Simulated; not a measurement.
# How settings change the result for ThTi2O6 (C2/m) (216 atoms), part 3 of 4

Aim: see how far forces, energy, pressure and gap of ThTi2O6 (C2/m) (216 atoms) move when the settings change, and what each change costs. A setting counts as converged where the r.m.s. difference of forces stays under 1 % of the r.m.s. force.

Kohn-Sham DFT, PBE, PAW (set soft_2), plane waves.

The cell: 24 Th, 48 Ti and 144 O. Only the Γ point is sampled in the main run, in a cell whose shortest periodic width is 11 Å. The levels lack spin–orbit coupling.

So far. Step 7 (Cutoff 300 eV): Forces differ from the reference by 100 meV/Å r.m.s., 12 % of their size, far over a tolerance of 1 %; the energy by +340 meV/atom, the pressure by -0.85 GPa and the gap by -0.016 eV. The setting is coarser than the default on purpose. Step 8 (Own harder PAW set (930 eV)): Forces differ from the reference by 4.2 meV/Å r.m.s., 0.49 % of their size; the pressure by +0.053 GPa and the gap by -0.0061 eV.

### 9. Cutoff 600 eV

A higher cutoff tests whether the basis of the reference is converged. It goes from 420 to 600 eV.

This step: Kohn-Sham DFT, PBE, PAW (set soft_2), plane waves.

input.yaml

```yaml
crystal:
  lattice:
    - [19.644, 0.0, 0.0]
    - [0.0, 11.472, 0.0]
    - [-6.78784, 0.0, 12.32665]
  atoms:
    [... the 216 atom lines of step 2 ...]
kpoints:
  mp_grid: { grid: [1, 1, 1] }
hamiltonian:
  xc: pbe
scf:
  occupations: { method: fermi_dirac, width: 0.025 }
output:
  forces: true
  stress: true
  populations: intrinsic
  dos:
    method: { smearing: { sigma: 0.1 } }
    de: 0.1
    projected: { site_lists: { O: [O], Th: [Th], Ti: [Ti] } }
  eigenvalues: true
basis:
  ecutwfc: "600 eV"
```

On the command line:

```console
$ dft run input.yaml --threads 6 --pin off --max-ram 102400MiB --backend cuda --events-out ev --progress --plain --runs-dir out
```

Numbers of over 12 decimals in the logs are rounded to 6 here.

The log of the run:

```text
[...]
GPU FFT provider: cuFFT
GPU libraries: cuBLAS 13.8.2, cuFFT 12.4.0, cuSOLVER 12.3.4
Crystal: 216 atoms, lattice volume = 2777.884 Å³
Basis set: ecut = 600 eV, 92709 PW (Γ), exchange–correlation on 320×192×240 points (8 copies of the dense FFT grid, shifted against one another)
Bands: 1080, of which v1, the nominal top of the filled ones, is band 864 counted from 1 (863 counted from 0)
Symmetry: 1 space group operations
[...]
k-points: 1
[...]
GPU buffer pool allocated for 1843200 grid points (all kernels)
[...]
SCF iter   1: F=—  HF=-519657.502678 eV  |F-HF|=—  |Δ(HF+E_count)|=         —  Δρ=2.85e-3  dr2=9.71e-2  ethr=1.77e-3  ⟨swp⟩=5.0  Hψ=4130  notcnv=0  defer=73
[...]
SCF iter   9: F=—  HF=-519657.600323 eV  |F-HF|=—  |Δ(HF+E_count)|=   3.39e-7  Δρ=3.30e-6  dr2=3.35e-7  ethr=1.14e-10  ⟨swp⟩=2.0  Hψ=1446  notcnv=0  defer=199
SCF iter  10: F=-519657.600323 eV  HF=-519657.600323 eV  |F-HF|=7.10e-9  |Δ(HF+E_count)|=   1.42e-7  Δρ=1.43e-6  dr2=7.02e-8  ethr=5.79e-12  ⟨swp⟩=15.0  Hψ=5210  notcnv=0
SCF 1 converged in 10 iterations: F = -519657.600323 eV  dr2 = 7.02e-8
[...]
SCF converged after 10 iterations
Free energy (F): -519657.600323 eV
[...]
Internal energy: -519657.600323 eV  (E = F + TS)
E sigma→0 (E₀):  -519657.600323 eV
Fermi energy:    10.103772 eV
[...]
Σ components = -519657.600323   (vs F -519657.600323, Δ=0.00e0)
--- Forces (eV/Å), atoms counted from 1 ---
  atom   1  Th     0.10074661    -0.37282770    -0.25881372
  atom   2  Th     0.10064926     0.25385624    -0.16169737
  atom   3  Ti     1.35120127    -0.04465816     1.53470624
  atom   4  Ti     0.23323199    -0.41427721    -0.85435449
[...]
atom 216  O      0.97634396    -0.43291765     1.54599054
  max |Σ_I F_I| component: 2.05e-5 eV/Å
--- Stress (GPa, compression-positive) ---
        2.212480       0.105161       2.483740
        0.105161       5.103484      -0.029809
        2.483740      -0.029809       7.056882
  P = ⅓ Tr σ = 4.7909 GPa (47.909 kbar)
--- Band table (eV) ---
[...]
--- intrinsic populations: 216 sites ---
  site symbol       q [e]
     0     Th     10.8374
     1     Th     10.8334
     2     Ti     10.7027
[...]
215      O      6.5556
  spilling = -0.000000 (of n_electrons = 1728.000000)
```

Wall time 8.7 s (1 × NVIDIA H100 80GB HBM3 with 6 threads of AMD EPYC 7R13 (Zen 3), shared host); peak memory 2.7 GiB.

That memory is the host's; the program planned up to 14.2 GiB on the GPU.

Forces differ from the reference by 1.2 meV/Å r.m.s., 0.14 % of their size, well within a tolerance of 1 %; the energy by -4.4 meV/atom.

### 10. K-mesh 2×2×2

Large cells are often run on few k-points; this run checks whether the reference had enough.

input.yaml, as its differences from that of step 9:

```diff
@@ -8,3 +8,3 @@
 kpoints:
-  mp_grid: { grid: [1, 1, 1] }
+  mp_grid: { grid: [2, 2, 2] }
 hamiltonian:
@@ -22,3 +22 @@
   eigenvalues: true
-basis:
-  ecutwfc: "600 eV"
```

The log of the run:

```text
[...]
concurrent solve slots: 4 of 6 are kept, ahead of what memory takes: no pass of the eigensolver takes more rounds on 4
[...]
GPU FFT provider: cuFFT
GPU libraries: cuBLAS 13.8.2, cuFFT 12.4.0, cuSOLVER 12.3.4
Crystal: 216 atoms, lattice volume = 2777.884 Å³
Basis set: ecut = 420 eV, 54319 PW (Γ), exchange–correlation on 270×160×192 points (8 copies of the dense FFT grid, shifted against one another)
Bands: 1080, of which v1, the nominal top of the filled ones, is band 864 counted from 1 (863 counted from 0)
Symmetry: 1 space group operations
[...]
k-points: 8
[...]
GPU buffer pool allocated for 1036800 grid points (all kernels)
[...]
SCF iter   1: F=—  HF=-519656.108868 eV  |F-HF|=—  |Δ(HF+E_count)|=         —  Δρ=2.62e-3  dr2=7.36e-2  ethr=1.77e-3  ⟨swp⟩=5.0  Hψ=32672  notcnv=0  defer=582
[...]
SCF iter   9: F=—  HF=-519656.215664 eV  |F-HF|=—  |Δ(HF+E_count)|=   4.40e-7  Δρ=4.22e-6  dr2=5.18e-7  ethr=9.33e-11  ⟨swp⟩=2.0  Hψ=14111  notcnv=0  defer=1248
SCF iter  10: F=-519656.215664 eV  HF=-519656.215664 eV  |F-HF|=1.57e-8  |Δ(HF+E_count)|=   5.70e-8  Δρ=1.36e-6  dr2=6.25e-8  ethr=5.79e-12  ⟨swp⟩=14.1  Hψ=42050  notcnv=0
SCF 1 converged in 10 iterations: F = -519656.215664 eV  dr2 = 6.25e-8
[...]
SCF converged after 10 iterations
Free energy (F): -519656.215664 eV
[...]
Internal energy: -519656.215664 eV  (E = F + TS)
E sigma→0 (E₀):  -519656.215664 eV
Fermi energy:    10.103716 eV
[...]
Σ components = -519656.215664   (vs F -519656.215664, Δ=0.00e0)
--- Forces (eV/Å), atoms counted from 1 ---
  atom   1  Th     0.10002316    -0.37381576    -0.26107927
  atom   2  Th     0.10180514     0.25293562    -0.15896675
  atom   3  Ti     1.31452911    -0.04451280     1.53467690
  atom   4  Ti     0.27559590    -0.41346834    -0.86459712
[...]
atom 216  O      0.96622586    -0.43582260     1.54704211
  max |Σ_I F_I| component: 4.45e-5 eV/Å
--- Stress (GPa, compression-positive) ---
        2.020634       0.105159       2.559825
        0.105159       5.549605      -0.029794
        2.559825      -0.029794       7.052645
  P = ⅓ Tr σ = 4.8743 GPa (48.743 kbar)
--- Band table (eV; the first three rows and the last of 8) ---
[...]
--- intrinsic populations: 216 sites ---
  site symbol       q [e]
     0     Th     10.8349
     1     Th     10.8311
     2     Ti     10.7002
[...]
215      O      6.5570
  spilling = 0.000000 (of n_electrons = 1728.000000)
```

The job ended after 27 s (1 × NVIDIA H100 80GB HBM3 with 6 threads; peak memory 10 GiB; 80 s of CPU time).

That memory is the host's; the program planned up to 60.9 GiB on the GPU.

Forces differ from the reference by 14 meV/Å r.m.s., 1.7 % of their size, over a tolerance of 1 %; the energy by +2.0 meV/atom, the pressure by +0.066 GPa and the gap by -0.031 eV. It took 27 s and 10 cycles; the reference's time can't be set against it, since the two runs asked for unlike analyses. This is the tighter run, so the reference isn't converged in this setting (nor is this run shown to be).

### 11. Functional BLYP

BLYP pairs Becke exchange with LYP correlation, a common choice for molecules and liquids; it tends to underbind solids.

This step: Kohn-Sham DFT, BLYP, PAW (set soft_2), plane waves.

input.yaml, the sections that differ from step 10:

```yaml
kpoints:
  mp_grid: { grid: [1, 1, 1] }
hamiltonian:
  xc: blyp
output:
  forces: true
  stress: true
  populations: true
  dos:
    method: { smearing: { sigma: 0.08 } }
    de: 0.1
    projected: { site_lists: { O: [O], Th: [Th], Ti: [Ti] } }
  eigenvalues: true
# crystal, scf: as in step 10
```

The log of the run:

```text
[...]
GPU FFT provider: cuFFT
GPU libraries: cuBLAS 13.8.2, cuFFT 12.4.0, cuSOLVER 12.3.4
Crystal: 216 atoms, lattice volume = 2777.884 Å³
Basis set: ecut = 420 eV, 54319 PW (Γ), exchange–correlation on 270×160×192 points (8 copies of the dense FFT grid, shifted against one another)
Bands: 1080, of which v1, the nominal top of the filled ones, is band 864 counted from 1 (863 counted from 0)
Symmetry: 1 space group operations
[...]
k-points: 1
[...]
GPU buffer pool allocated for 1036800 grid points (all kernels)
[...]
SCF iter   1: F=—  HF=-521026.752426 eV  |F-HF|=—  |Δ(HF+E_count)|=         —  Δρ=1.99e-2  dr2=7.98e0  ethr=1.77e-3  ⟨swp⟩=5.0  Hψ=4124  notcnv=0  defer=72
[...]
SCF iter  11: F=—  HF=-521024.858971 eV  |F-HF|=—  |Δ(HF+E_count)|=   8.84e-8  Δρ=3.91e-6  dr2=4.29e-7  ethr=9.40e-11  ⟨swp⟩=2.0  Hψ=1735  notcnv=0  defer=203
SCF iter  12: F=-521024.858971 eV  HF=-521024.858971 eV  |F-HF|=1.39e-8  |Δ(HF+E_count)|=   4.60e-8  Δρ=8.60e-7  dr2=1.69e-8  ethr=5.79e-12  ⟨swp⟩=13.0  Hψ=5628  notcnv=0
SCF 1 converged in 12 iterations: F = -521024.858971 eV  dr2 = 1.69e-8
[...]
SCF converged after 12 iterations
Free energy (F): -521024.858971 eV
[...]
Internal energy: -521024.858971 eV  (E = F + TS)
E sigma→0 (E₀):  -521024.858971 eV
Fermi energy:    10.403488 eV
[...]
Σ components = -521024.858971   (vs F -521024.858971, Δ=0.00e0)
--- Forces (eV/Å), atoms counted from 1 ---
  atom   1  Th     0.12573406    -0.38555879    -0.26431148
  atom   2  Th     0.09527865     0.24675365    -0.19606918
  atom   3  Ti     1.42169320    -0.04950072     1.55265932
  atom   4  Ti     0.20198841    -0.42410093    -0.84739054
[...]
atom 216  O      0.87484979    -0.45783043     1.60055511
  max |Σ_I F_I| component: 1.27e-4 eV/Å
--- Stress (GPa, compression-positive) ---
        7.124349       0.117599       2.834084
        0.117599      10.508282      -0.025551
        2.834085      -0.025551      12.475152
  P = ⅓ Tr σ = 10.0359 GPa (100.359 kbar)
--- Band table (eV) ---
[...]
--- Löwdin populations: 216 sites ---
  site symbol       q [e]
     0     Th     10.7815
     1     Th     10.7776
     2     Ti     10.6831
[...]
215      O      6.5437
  spilling = 0.002930 (of n_electrons = 1728.000000)
```

Run time: 7 s. Hardware: 1 × NVIDIA H100 80GB HBM3 with 6 threads; peak memory 2 GiB.

That memory is the host's; the program planned up to 9.7 GiB on the GPU.

Forces differ from the reference by 40 meV/Å r.m.s., 4.8 % of their size; the pressure by +5.2 GPa and the gap by -0.0051 eV.

### 12. Another try, on a changed input

The input is spoilt on purpose; the run shows how that looks.

This step: Kohn-Sham DFT, PBE+U, PAW (set soft_2), plane waves.

input.yaml, the sections that differ from step 11:

```yaml
hamiltonian:
  xc: pbe
  hubbard: { sites: [{ species: Ti, l: g, u_eff: 30.0 }] }
scf:
  occupations: { method: fermi_dirac, width: 0.025 }
  max_iter: 100
output:
  forces: true
# crystal, kpoints: as in step 11
```

The log of the run:

```text
Error: YAML parse error: error: line 227 column 12: hamiltonian.hubbard: unknown variant `g`, expected one of `s`, `p`, `d`, `f`
   --> <input>:227:12
    |
225 | hamiltonian:
226 |   xc: pbe
227 |   hubbard: { sites: [{ species: Ti, l: g, u_eff: 30.0 }] }
    |            ^ hamiltonian.hubbard: unknown variant `g`, expected one of `s`, `p`, `d`, `f`
228 | scf:
229 |   occupations: { method: fermi_dirac, width: 0.025 }
    |
```

Wall time 0.04 s (6 threads); peak memory 0.028 GiB.

The run ended with an error.

The program's message: “Error: YAML parse error: error: line 227 column 12: hamiltonian.hubbard: unknown variant `g`, expected one of `s`, `p`, `d`, `f`”

The fault in the input: a U on a shell that isn't there (hamiltonian.hubbard.sites = [{"species": "Ti", "l": "g", "u_eff": 30.0}]). The fix is to take out hamiltonian.hubbard.sites.

### 13. Other settings

Changed here: scf.occupations.method = "methfessel_paxton" and scf.occupations.width = 0.001.

This step: Kohn-Sham DFT, PBE, PAW (set soft_2), plane waves.

input.yaml, the sections that differ from step 12:

```yaml
hamiltonian:
  xc: pbe
scf:
  occupations: { method: methfessel_paxton, width: 0.001 }
output:
  forces: true
  stress: true
  populations: true
  dos:
    method: { smearing: { sigma: 0.1 } }
    de: 0.1
    projected: { site_lists: { O: [O], Th: [Th], Ti: [Ti] } }
  eigenvalues: true
# crystal, kpoints: as in step 12
```

The log of the run:

```text
[...]
GPU FFT provider: cuFFT
GPU libraries: cuBLAS 13.8.2, cuFFT 12.4.0, cuSOLVER 12.3.4
Crystal: 216 atoms, lattice volume = 2777.884 Å³
Basis set: ecut = 420 eV, 54319 PW (Γ), exchange–correlation on 270×160×192 points (8 copies of the dense FFT grid, shifted against one another)
Bands: 1080, of which v1, the nominal top of the filled ones, is band 864 counted from 1 (863 counted from 0)
Symmetry: 1 space group operations
[...]
k-points: 1
[...]
GPU buffer pool allocated for 1036800 grid points (all kernels)
[...]
SCF iter   1: F=—  HF=-519656.548016 eV  |F-HF|=—  |Δ(HF+E_count)|=         —  Δρ=2.72e-3  dr2=9.42e-2  ethr=1.77e-3  ⟨swp⟩=5.0  Hψ=3932  notcnv=0  defer=167
[...]
SCF iter   9: F=—  HF=-519656.649407 eV  |F-HF|=—  |Δ(HF+E_count)|=   5.02e-7  S|Δr|=    0.00e0  Δρ=3.77e-6  dr2=4.20e-7  ethr=9.33e-11  ⟨swp⟩=2.0  Hψ=1722  notcnv=0  defer=203
SCF iter  10: F=-519656.649407 eV  HF=-519656.649407 eV  |F-HF|=1.07e-8  |Δ(HF+E_count)|=   8.02e-8  S|Δr|=    0.00e0  Δρ=1.35e-6  dr2=5.85e-8  ethr=5.79e-12  ⟨swp⟩=14.0  Hψ=5616  notcnv=0
SCF 1 converged in 10 iterations: F = -519656.649407 eV  dr2 = 5.85e-8
[...]
SCF converged after 10 iterations
[...]
Free energy (F): -519656.649407 eV
[...]
Internal energy: -519656.649407 eV  (E = F + TS)
E sigma→0 (E₀):  -519656.649407 eV
Fermi energy:    10.099933 eV
Step filling:    the computed levels leave a gap of 3.1189 eV = 3118.9 smearing widths at the electron count; against every level under it full and every level over it empty, smearing changes F+E_penalty+E_count by +0.00e0 meV and its σ→0 estimate by +0.00e0 meV
[...]
Σ components = -519656.649407   (vs F -519656.649407, Δ=0.00e0)
--- Forces (eV/Å), atoms counted from 1 ---
  atom   1  Th     0.10162992    -0.37292890    -0.25870150
  atom   2  Th     0.10040773     0.25366948    -0.16239949
  atom   3  Ti     1.35174495    -0.04470914     1.53658930
  atom   4  Ti     0.23361941    -0.41443947    -0.85518400
[...]
atom 216  O      0.97461882    -0.43346939     1.54656277
  max |Σ_I F_I| component: 4.13e-5 eV/Å
--- Stress (GPa, compression-positive) ---
        2.225356       0.105396       2.484721
        0.105396       5.120240      -0.029699
        2.484721      -0.029699       7.078543
  P = ⅓ Tr σ = 4.8080 GPa (48.080 kbar)
--- Band table (eV) ---
[...]
--- Löwdin populations: 216 sites ---
  site symbol       q [e]
     0     Th     10.8240
     1     Th     10.8202
     2     Ti     10.6922
[...]
215      O      6.5287
  spilling = 0.003117 (of n_electrons = 1728.000000)
```

Elapsed: 6.9 s, on 1 × NVIDIA H100 80GB HBM3 with 6 threads; peak memory 2 GiB.

That memory is the host's; the program planned up to 9.7 GiB on the GPU.

Forces differ from the reference by 0.004 meV/Å r.m.s., 5.0e-4 % of their size, well within a tolerance of 1 %.

### 14. The ladder side by side

Each row is set against the plane-wave reference (Kohn-Sham DFT, PBE, PAW (set soft_2), plane waves; r.m.s. force component 0.848 eV/Å). Energies are set beside the reference only for runs with its functional, potentials and electron count. The program adds a Pulay correction for the finite basis to its stress, so pressure follows the cutoff otherwise than in a code without one. Times are for 1 × NVIDIA H100 80GB HBM3 with 6 threads of AMD EPYC 7R13 (Zen 3), shared host. The reference's time includes grids, which some other runs skip.

```tsv
run	Δ force, r.m.s. (meV/Å)	share of r.m.s. force (%)	Δ energy (meV/atom)	Δ pressure (GPa)	Δ gap (eV)	cycles	time	host memory (GiB)	planned on the GPU (GiB)
reference	-	-	-	-	-	10	7.3 s	2.0	9.7
support functions low	1.49	0.176	-5.49	-0.0226	-2.0e-4	10	19 s	3.3	9.3
r2SCAN+rVV10 (500 eV)	88.0	10.4	-	-4.55	0.373	12	16 s	2.7	12
functional HSE06	180	21.2	-	-5.43	1.58	26	5.6 min	17	14
functional RPBE	51.9	6.12	-	4.00	0.0321	11	6.9 s	2.0	9.7
cutoff 300 eV	100	11.8	340	-0.849	-0.016	11	5.8 s	1.6	7.2
own harder PAW set (930 eV)	4.15	0.489	-	0.0526	-0.0061	16	21 s	6.1	26
cutoff 600 eV	1.17	0.138	-4.40	-0.0171	-3.0e-4	10	8.7 s	2.7	14
k-mesh 2×2×2	14.3	1.68	2.01	0.0663	-0.0309	10	27 s	10.0	61
functional BLYP	40.3	4.75	-	5.23	-0.0051	12	7 s	2.0	9.7
scf.occupations.method = "methfessel_paxton" and scf.occupations.width = 0.001	0.004	5.0e-4	0	0	0	10	6.9 s	2.0	9.7
```

[end of part 3 of 4]

[Logs are printed without paths, hosts, clocks, repeated set-up lines and the standing remarks that a program may print on its own settings, such as how far it seeks lower states.]

[Hosts, paths, dates, database ids (printed as entryN), source tags and the programs' standing remarks are cut or masked in the printed files.]
